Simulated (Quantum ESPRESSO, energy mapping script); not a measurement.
**VCl2O monolayer: J from the energies of magnetic orders**

Aim: the exchange couplings of VCl2O monolayer from the energies of a few collinear orders, and the ordering temperature that they give.

Calculated with Quantum ESPRESSO 7.5; PBE with U = 3.52 eV on V d, ortho-atomic projectors; plane waves, U on orthogonalised atomic orbitals unless named otherwise, collinear spin, no spin–orbit coupling.

**1. The structure**

The cell holds 4 atoms: 1 V, 2 Cl and 1 O. Cell: a = 3.642 Å, b = 3.518 Å, c = 18.329 Å, α = 90.0°, β = 90.0°, γ = 90.0°. It derives from VCl2O. one layer cut from the bulk crystal, unrelaxed, 15 A of vacuum. Vacuum lies along c.

The cell comes from a database of computed structures, and need not be the one that the compound takes in experiment.

The U corrects the self-interaction that lets semilocal functionals spread d and f electrons too far. Its value here is typed, not computed. These runs use Quantum ESPRESSO.

**2. Probe run**

One run in the crystal's own cell, under PBE with U = 2.56 eV on V d, ortho-atomic projectors, Quantum ESPRESSO with GBRV potentials, shows which elements keep a moment. Transition or f elements with 0.3 μB or more enter the spin model; moments induced on other atoms do not.

Input file pw.in:

```
&control
  calculation = 'scf'
  prefix = 'pw'
  outdir = './tmp/'
  pseudo_dir = './pseudo/'
  verbosity = 'low'
/
&system
  ibrav = 0
  nat = 4
  ntyp = 3
  ecutwfc = 45
  ecutrho = 360
  nbnd = 26
  occupations = 'smearing'
  smearing = 'fd'
  degauss = 0.00367493
  nspin = 2
  starting_magnetization(1) = 0.1538
/
&electrons
  conv_thr = 1.0e-08
  electron_maxstep = 120
  mixing_beta = 0.3
  mixing_mode = 'plain'
/
ATOMIC_SPECIES
  V 50.9415 V.upf
  Cl 35.4500 Cl.upf
  O 15.9990 O.upf
CELL_PARAMETERS angstrom
  3.64216000 0.00000000 0.00000000
  0.00000000 3.51788800 0.00000000
  0.00000000 0.00000000 18.32939500
ATOMIC_POSITIONS crystal
  V 0.50000000 0.00000000 0.50000000
  Cl 0.50000000 0.50000000 0.40917900
  Cl 0.50000000 0.50000000 0.59082100
  O 0.00000000 0.00000000 0.50000000
K_POINTS automatic
  7 7 1 0 0 0
HUBBARD {ortho-atomic}
U V-3d 2.56
```

On the command line:

```console
$ OMP_NUM_THREADS=1 mpirun -n 4 pw.x -nk 4 -in pw.in > pw.out
```

The log of the run:

```text
Program PWSCF v.7.5 starts
[...]
unit-cell volume          =    1584.8412 (a.u.)^3
     number of atoms/cell      =            4
[...]
number of electrons       =        33.00
     number of Kohn-Sham states=           26
     kinetic-energy cutoff     =      45.0000  Ry
     charge density cutoff     =     360.0000  Ry
     scf convergence threshold =      1.0E-08
[...]
Exchange-correlation= SLA  PW   PBE  PBE
[...]
Hubbard projectors: ortho-atomic
     Hubbard parameters of DFT+U (Dudarev formulation) in eV:
[...]
atomic species   magnetization
[...]
8 Sym. Ops., with inversion, found
[...]
number of k points=    16  Fermi-Dirac smearing, width (Ry)=  0.0037
[...]
Number of occupied Hubbard levels =    3.0000
     Atomic wfc used for Hubbard projectors are orthogonalized
[...]
iteration #  1     ecut=    45.00 Ry     beta= 0.30
[...]
Number of occupied Hubbard levels =    2.4362
[...]
total energy              =    -243.79550443 Ry
     estimated scf accuracy    <       1.13078599 Ry
     total magnetization       =     1.00 Bohr mag/cell
     absolute magnetization    =     1.56 Bohr mag/cell
     iteration #  2     ecut=    45.00 Ry     beta= 0.30
[...]
total energy              =    -243.92394363 Ry
     estimated scf accuracy    <       1.05173927 Ry
     total magnetization       =     1.11 Bohr mag/cell
     absolute magnetization    =     2.53 Bohr mag/cell
     iteration #  3     ecut=    45.00 Ry     beta= 0.30
[...]
total energy              =    -244.09144545 Ry
     estimated scf accuracy    <       0.14706175 Ry
     total magnetization       =     1.00 Bohr mag/cell
     absolute magnetization    =     1.65 Bohr mag/cell
[...]
total energy              =    -244.12012712 Ry
[...]
iteration # 14     ecut=    45.00 Ry     beta= 0.30
[...]
total energy              =    -244.12012720 Ry
     estimated scf accuracy    <       0.00000001 Ry
     total magnetization       =     1.00 Bohr mag/cell
     absolute magnetization    =     1.49 Bohr mag/cell
     iteration # 15     ecut=    45.00 Ry     beta= 0.30
[...]
Magnetic moment per site  (integrated on atomic sphere of radius R)
     atom   1 (R=0.206)  charge=  9.2042  magn=  0.8664
     atom   2 (R=0.274)  charge=  5.2907  magn= -0.0322
     atom   3 (R=0.274)  charge=  5.2907  magn= -0.0322
     atom   4 (R=0.206)  charge=  5.0399  magn= -0.1380
     End of self-consistent calculation
     =================== HUBBARD OCCUPATIONS ===================
     ------------------------ ATOM    1 ------------------------
     Tr[ns(  1)] (up, down, total) =   2.27081  1.03803  3.30883
     Atomic magnetic moment for atom   1 =   1.23278
     SPIN  1
     eigenvalues:
       0.288  0.295  0.321  0.375  0.992
     eigenvectors (columns):
       0.000  0.000 -0.000 -0.491  0.871
       1.000 -0.000  0.000  0.000 -0.000
[...]
occupation matrix ns (before diag.):
[...]
SPIN  2
     eigenvalues:
[...]
eigenvectors (columns):
[...]
occupation matrix ns (before diag.):
[...]
-0.109  0.000  0.000  0.260 -0.000
       0.000  0.000  0.000 -0.000  0.198
     Number of occupied Hubbard levels =    3.3088
 ------ SPIN UP ------------
          k = 0.0000 0.0000 0.0000 (  8085 PWs)   bands (ev):
   -68.9666 -42.8808 -42.6936 -42.6762 -20.9458 -17.6924 -17.3940  -7.7792
    -6.3376  -6.2367  -5.8057  -5.7603  -4.8808  -4.8402  -4.6273  -4.1232
    -4.0631  -2.9142  -2.2663  -0.9768  -0.7525   2.7881   3.1350   3.5855
     4.6794   5.0184
          k = 0.0000 0.1479 0.0000 (  8084 PWs)   bands (ev):
[...]
5.0950   5.3622
          k = 0.0000 0.2958 0.0000 (  8104 PWs)   bands (ev):
[...]
5.8064   6.1119
[...]
------ SPIN DOWN ----------
[...]
k = 0.4286 0.2958 0.0000 (  8060 PWs)   bands (ev):
[...]
6.2917   6.6065
          k = 0.4286 0.4437 0.0000 (  8072 PWs)   bands (ev):
[...]
-7.7124  -7.1500  -6.7721  -6.3226  -6.1368  -5.6063  -5.2360  -4.4062
    -0.0937  -0.0796  -0.0159   0.0435   1.6791   4.8519   5.9096   6.3408
     7.0314   7.1808
     the Fermi energy is    -3.4214 ev
!    total energy              =    -244.12012723 Ry
     estimated scf accuracy    <          6.2E-09 Ry
     smearing contrib. (-TS)   =      -0.00000051 Ry
     internal energy E=F+TS    =    -244.12012672 Ry
     The total energy is F=E-TS. E is the sum of the following terms:
     one-electron contribution =   -1154.74819388 Ry
     hartree contribution      =     578.55521922 Ry
     xc contribution           =     -45.59043174 Ry
     ewald contribution        =     377.50746742 Ry
     Hubbard energy            =       0.15581225 Ry
     total magnetization       =     1.00 Bohr mag/cell
     absolute magnetization    =     1.49 Bohr mag/cell
     convergence has been achieved in  15 iterations
=------------------------------------------------------------------------------=
   JOB DONE.
=------------------------------------------------------------------------------=
```

Wall time 63 s (4 MPI ranks of Arm Neoverse V1, shared host); peak memory 1.3 GiB.

Spin moment in the sphere by atom:

```
atom  spin moment in the sphere (μB)
  V1                           0.866
 Cl2                          -0.032
 Cl3                          -0.032
  O4                          -0.138
```

The run ends ferromagnetic; V carries the moments.

**3. Order 1: parallel, cell A of 8 atoms**

Each cell gets its own parallel run on the same mesh, so that most of the mesh error cancels in the differences.

The potential files are GBRV's for PBE; pw.x takes the functional from them.

Input file pw.in:

```
&control
  calculation = 'scf'
  prefix = 'pw'
  outdir = './tmp/'
  pseudo_dir = './pseudo/'
  verbosity = 'low'
/
&system
  ibrav = 0
  nat = 8
  ntyp = 3
  ecutwfc = 45
  ecutrho = 360
  nbnd = 48
  occupations = 'smearing'
  smearing = 'fd'
  degauss = 0.00367493
  nspin = 2
  starting_magnetization(1) = 0.1538
/
&electrons
  conv_thr = 2.0e-08
  electron_maxstep = 120
  mixing_beta = 0.3
  mixing_mode = 'plain'
/
ATOMIC_SPECIES
  V 50.9415 V.upf
  Cl 35.4500 Cl.upf
  O 15.9990 O.upf
CELL_PARAMETERS angstrom
  3.64216000 3.51788800 0.00000000
  0.00000000 7.03577600 0.00000000
  0.00000000 0.00000000 18.32939500
ATOMIC_POSITIONS crystal
  V 0.50000000 0.75000000 0.50000000
  V 0.50000000 0.25000000 0.50000000
  Cl 0.50000000 0.00000000 0.40917900
  Cl 0.50000000 0.50000000 0.40917900
  Cl 0.50000000 0.00000000 0.59082100
  Cl 0.50000000 0.50000000 0.59082100
  O 0.00000000 0.00000000 0.50000000
  O 0.00000000 0.50000000 0.50000000
K_POINTS automatic
  7 7 1 0 0 0
HUBBARD {ortho-atomic}
U V-3d 3.52
```

The log of the run:

```text
[banner, memory and clock lines left out]
Program PWSCF v.7.5 starts
[...]
unit-cell volume          =    3169.6825 (a.u.)^3
     number of atoms/cell      =            8
[...]
number of electrons       =        66.00
     number of Kohn-Sham states=           48
     kinetic-energy cutoff     =      45.0000  Ry
     charge density cutoff     =     360.0000  Ry
     scf convergence threshold =      2.0E-08
[...]
Exchange-correlation= SLA  PW   PBE  PBE
[...]
Hubbard projectors: ortho-atomic
     Hubbard parameters of DFT+U (Dudarev formulation) in eV:
[...]
atomic species   magnetization
[...]
8 Sym. Ops., with inversion, found
[...]
number of k points=    16  Fermi-Dirac smearing, width (Ry)=  0.0037
[...]
Number of occupied Hubbard levels =    6.0000
     Atomic wfc used for Hubbard projectors are orthogonalized
[...]
iteration #  1     ecut=    45.00 Ry     beta= 0.30
[...]
Number of occupied Hubbard levels =    4.8200
[...]
total energy              =    -487.45685660 Ry
     estimated scf accuracy    <       2.29302301 Ry
     total magnetization       =     2.00 Bohr mag/cell
     absolute magnetization    =     3.34 Bohr mag/cell
     iteration #  2     ecut=    45.00 Ry     beta= 0.30
[...]
total energy              =    -487.77427452 Ry
     estimated scf accuracy    <       1.79106610 Ry
     total magnetization       =     2.17 Bohr mag/cell
     absolute magnetization    =     5.38 Bohr mag/cell
     iteration #  3     ecut=    45.00 Ry     beta= 0.30
[...]
total energy              =    -488.06531085 Ry
     estimated scf accuracy    <       0.29613260 Ry
     total magnetization       =     2.00 Bohr mag/cell
     absolute magnetization    =     3.52 Bohr mag/cell
     iteration #  4     ecut=    45.00 Ry     beta= 0.30
[...]
total energy              =    -488.10548660 Ry
     estimated scf accuracy    <       0.10011128 Ry
     total magnetization       =     2.00 Bohr mag/cell
     absolute magnetization    =     3.75 Bohr mag/cell
     iteration #  5     ecut=    45.00 Ry     beta= 0.30
[...]
total energy              =    -488.11290952 Ry
     estimated scf accuracy    <       0.05052153 Ry
     total magnetization       =     2.00 Bohr mag/cell
     absolute magnetization    =     3.90 Bohr mag/cell
     iteration #  6     ecut=    45.00 Ry     beta= 0.30
[...]
total energy              =    -488.12286041 Ry
     estimated scf accuracy    <       0.00803473 Ry
     total magnetization       =     2.00 Bohr mag/cell
     absolute magnetization    =     3.55 Bohr mag/cell
     iteration #  7     ecut=    45.00 Ry     beta= 0.30
[...]
total energy              =    -488.12356884 Ry
     estimated scf accuracy    <       0.00128211 Ry
     total magnetization       =     2.00 Bohr mag/cell
     absolute magnetization    =     3.46 Bohr mag/cell
     iteration #  8     ecut=    45.00 Ry     beta= 0.30
[...]
total energy              =    -488.12374282 Ry
     estimated scf accuracy    <       0.00073301 Ry
     total magnetization       =     2.00 Bohr mag/cell
     absolute magnetization    =     3.45 Bohr mag/cell
     iteration #  9     ecut=    45.00 Ry     beta= 0.30
[...]
total energy              =    -488.12414362 Ry
     estimated scf accuracy    <       0.00012588 Ry
     total magnetization       =     2.00 Bohr mag/cell
     absolute magnetization    =     3.32 Bohr mag/cell
     iteration # 10     ecut=    45.00 Ry     beta= 0.30
[...]
total energy              =    -488.12419211 Ry
     estimated scf accuracy    <       0.00011015 Ry
     total magnetization       =     2.00 Bohr mag/cell
     absolute magnetization    =     3.28 Bohr mag/cell
[...]
total energy              =    -488.12423173 Ry
[...]
total energy              =    -488.12429255 Ry
[...]
total energy              =    -488.12429673 Ry
[...]
iteration # 14     ecut=    45.00 Ry     beta= 0.30
[...]
total energy              =    -488.12429848 Ry
     estimated scf accuracy    <       0.00000137 Ry
     total magnetization       =     2.00 Bohr mag/cell
     absolute magnetization    =     3.14 Bohr mag/cell
     iteration # 15     ecut=    45.00 Ry     beta= 0.30
[...]
total energy              =    -488.12429983 Ry
     estimated scf accuracy    <       0.00000022 Ry
     total magnetization       =     2.00 Bohr mag/cell
     absolute magnetization    =     3.14 Bohr mag/cell
     iteration # 16     ecut=    45.00 Ry     beta= 0.30
[...]
total energy              =    -488.12430006 Ry
[...]
Tr[ns(  1)] (up, down, total) =   2.27626  0.99935  3.27561
     Atomic magnetic moment for atom   1 =   1.27691
     SPIN  1
     eigenvalues:
       0.288  0.295  0.322  0.378  0.993
     eigenvectors (columns):
       0.000  0.000 -0.000 -0.491  0.871
       1.000 -0.000  0.000  0.000 -0.000
       0.000  0.000 -1.000  0.000  0.000
      -0.000 -0.000  0.000  0.871  0.491
      -0.000 -1.000 -0.000 -0.000 -0.000
     occupation matrix ns (before diag.):
       0.845 -0.000 -0.000  0.263  0.000
      -0.000  0.288 -0.000  0.000  0.000
      -0.000 -0.000  0.322  0.000  0.000
       0.263  0.000  0.000  0.526 -0.000
[...]
SPIN  2
     eigenvalues:
[...]
eigenvectors (columns):
[...]
occupation matrix ns (before diag.):
[...]
------------------------ ATOM    2 ------------------------
     Tr[ns(  2)] (up, down, total) =   2.27626  0.99935  3.27561
     Atomic magnetic moment for atom   2 =   1.27691
     SPIN  1
     eigenvalues:
[...]
eigenvectors (columns):
[...]
occupation matrix ns (before diag.):
[...]
SPIN  2
     eigenvalues:
[...]
eigenvectors (columns):
[...]
occupation matrix ns (before diag.):
       0.112 -0.000 -0.000 -0.111  0.000
      -0.000  0.182 -0.000  0.000  0.000
      -0.000 -0.000  0.261  0.000  0.000
      -0.111  0.000  0.000  0.258 -0.000
       0.000  0.000  0.000 -0.000  0.186
     Number of occupied Hubbard levels =    6.5512
 ------ SPIN UP ------------
          k = 0.0000 0.0000 0.0000 ( 16193 PWs)   bands (ev):
   -69.1826 -69.1806 -43.1334 -43.0883 -42.9117 -42.9022 -42.8945 -42.8850
   -20.9165 -19.8419 -17.6836 -17.3869 -17.2138 -17.1080  -9.3896  -8.0077
    -7.8457  -7.6905  -6.6490  -6.4721  -6.3272  -6.2441  -6.1459  -5.8090
    -5.7968  -5.7438  -5.3121  -5.2550  -5.1264  -4.8582  -4.6068  -4.3228
    -4.0984  -4.0525  -2.9017  -2.2558  -1.0554  -0.7718  -0.7183  -0.6662
    -0.6060   1.0134   2.7895   3.1426   3.5869   4.6293   4.6800   5.0144
          k =-0.0993 0.1028 0.0000 ( 16142 PWs)   bands (ev):
   -69.1825 -69.1807 -43.1312 -43.0906 -42.9104 -42.9018 -42.8948 -42.8864
   -20.8675 -19.8994 -17.6656 -17.3718 -17.2452 -17.1204  -9.2446  -7.9608
    -7.7537  -7.6175  -6.8056  -6.4308  -6.4062  -6.3851  -6.3114  -5.9430
    -5.8607  -5.7148  -5.2689  -5.1821  -5.0200  -5.0108  -4.3485  -4.3288
[...]
k =-0.1986 0.2056 0.0000 ( 16135 PWs)   bands (ev):
[...]
k =-0.2979 0.3084 0.0000 ( 16160 PWs)   bands (ev):
[...]
k = 0.1986 0.0000 0.0000 ( 16173 PWs)   bands (ev):
[...]
k = 0.0000 0.2056 0.0000 ( 16162 PWs)   bands (ev):
[...]
k =-0.0993 0.3084 0.0000 ( 16148 PWs)   bands (ev):
[...]
k = 0.4965-0.3084 0.0000 ( 16167 PWs)   bands (ev):
[...]
k = 0.3972-0.2056 0.0000 ( 16163 PWs)   bands (ev):
[...]
k = 0.2979-0.1028 0.0000 ( 16170 PWs)   bands (ev):
[...]
k = 0.3972 0.0000 0.0000 ( 16125 PWs)   bands (ev):
[...]
k = 0.6951-0.3084 0.0000 ( 16150 PWs)   bands (ev):
[...]
k = 0.5958-0.2056 0.0000 ( 16155 PWs)   bands (ev):
[...]
k = 0.4965-0.1028 0.0000 ( 16153 PWs)   bands (ev):
[...]
k = 0.5958 0.0000 0.0000 ( 16170 PWs)   bands (ev):
[...]
k = 0.6951-0.1028 0.0000 ( 16156 PWs)   bands (ev):
[...]
------ SPIN DOWN ----------
          k = 0.0000 0.0000 0.0000 ( 16193 PWs)   bands (ev):
[...]
k =-0.0993 0.1028 0.0000 ( 16142 PWs)   bands (ev):
[...]
k =-0.1986 0.2056 0.0000 ( 16135 PWs)   bands (ev):
[...]
k =-0.2979 0.3084 0.0000 ( 16160 PWs)   bands (ev):
[...]
k = 0.1986 0.0000 0.0000 ( 16173 PWs)   bands (ev):
[...]
k = 0.0000 0.2056 0.0000 ( 16162 PWs)   bands (ev):
[...]
k =-0.0993 0.3084 0.0000 ( 16148 PWs)   bands (ev):
[...]
k = 0.4965-0.3084 0.0000 ( 16167 PWs)   bands (ev):
[...]
k = 0.3972-0.2056 0.0000 ( 16163 PWs)   bands (ev):
[...]
k = 0.2979-0.1028 0.0000 ( 16170 PWs)   bands (ev):
[...]
k = 0.3972 0.0000 0.0000 ( 16125 PWs)   bands (ev):
[...]
k = 0.6951-0.3084 0.0000 ( 16150 PWs)   bands (ev):
[...]
k = 0.5958-0.2056 0.0000 ( 16155 PWs)   bands (ev):
[...]
k = 0.4965-0.1028 0.0000 ( 16153 PWs)   bands (ev):
[...]
k = 0.5958 0.0000 0.0000 ( 16170 PWs)   bands (ev):
[...]
k = 0.6951-0.1028 0.0000 ( 16156 PWs)   bands (ev):
[...]
-21.0045 -20.1890 -17.6459 -17.4500 -17.2967 -17.2520  -9.2004  -7.4116
    -7.3629  -7.2473  -7.0712  -6.8622  -6.4585  -6.0721  -5.9732  -5.7929
    -5.6559  -5.1441  -5.0048  -4.7764  -4.7305  -4.5842  -4.4666  -4.2030
    -1.7344  -1.3416  -0.4879  -0.4300  -0.1629  -0.0828   0.2572   0.2936
     0.4075   1.8155   4.7286   4.7652   5.0603   5.4707   5.5408   5.6736
     the Fermi energy is    -3.4092 ev
!    total energy              =    -488.12430013 Ry
     estimated scf accuracy    <       0.00000001 Ry
     smearing contrib. (-TS)   =      -0.00000046 Ry
     internal energy E=F+TS    =    -488.12429967 Ry
     The total energy is F=E-TS. E is the sum of the following terms:
     one-electron contribution =   -2309.21047827 Ry
     hartree contribution      =    1156.82894498 Ry
     xc contribution           =     -91.18005993 Ry
     ewald contribution        =     755.01493484 Ry
     Hubbard energy            =       0.42235871 Ry
     total magnetization       =     2.00 Bohr mag/cell
     absolute magnetization    =     3.13 Bohr mag/cell
     convergence has been achieved in  18 iterations
```

Wall time 5.2 min (4 MPI ranks); peak memory 2.8 GiB; 21 min of CPU time.

Spin moment in the sphere by atom:

```
atom  spin moment in the sphere (μB)
  V1                           0.896
  V2                           0.896
 Cl3                          -0.040
 Cl4                          -0.040
 Cl5                          -0.040
 Cl6                          -0.040
  O7                          -0.157
  O8                          -0.157
```

The run ends ferromagnetic.

(Continued in part 2 of 3.)

[Logs and program files are shortened in this print: banners, set-up blocks, solver, clock and traceback lines can be left out without a mark of their own.]

[Logs are printed without paths, hosts, clocks, repeated set-up lines and the standing remarks that a program may print on its own settings, such as how far it seeks lower states.]

[Hosts, paths, dates, database ids (printed as entryN), source tags and the programs' standing remarks are cut or masked in the printed files.]

[Where a cell is said to come from a database of computed structures, the database is the Materials Project.]
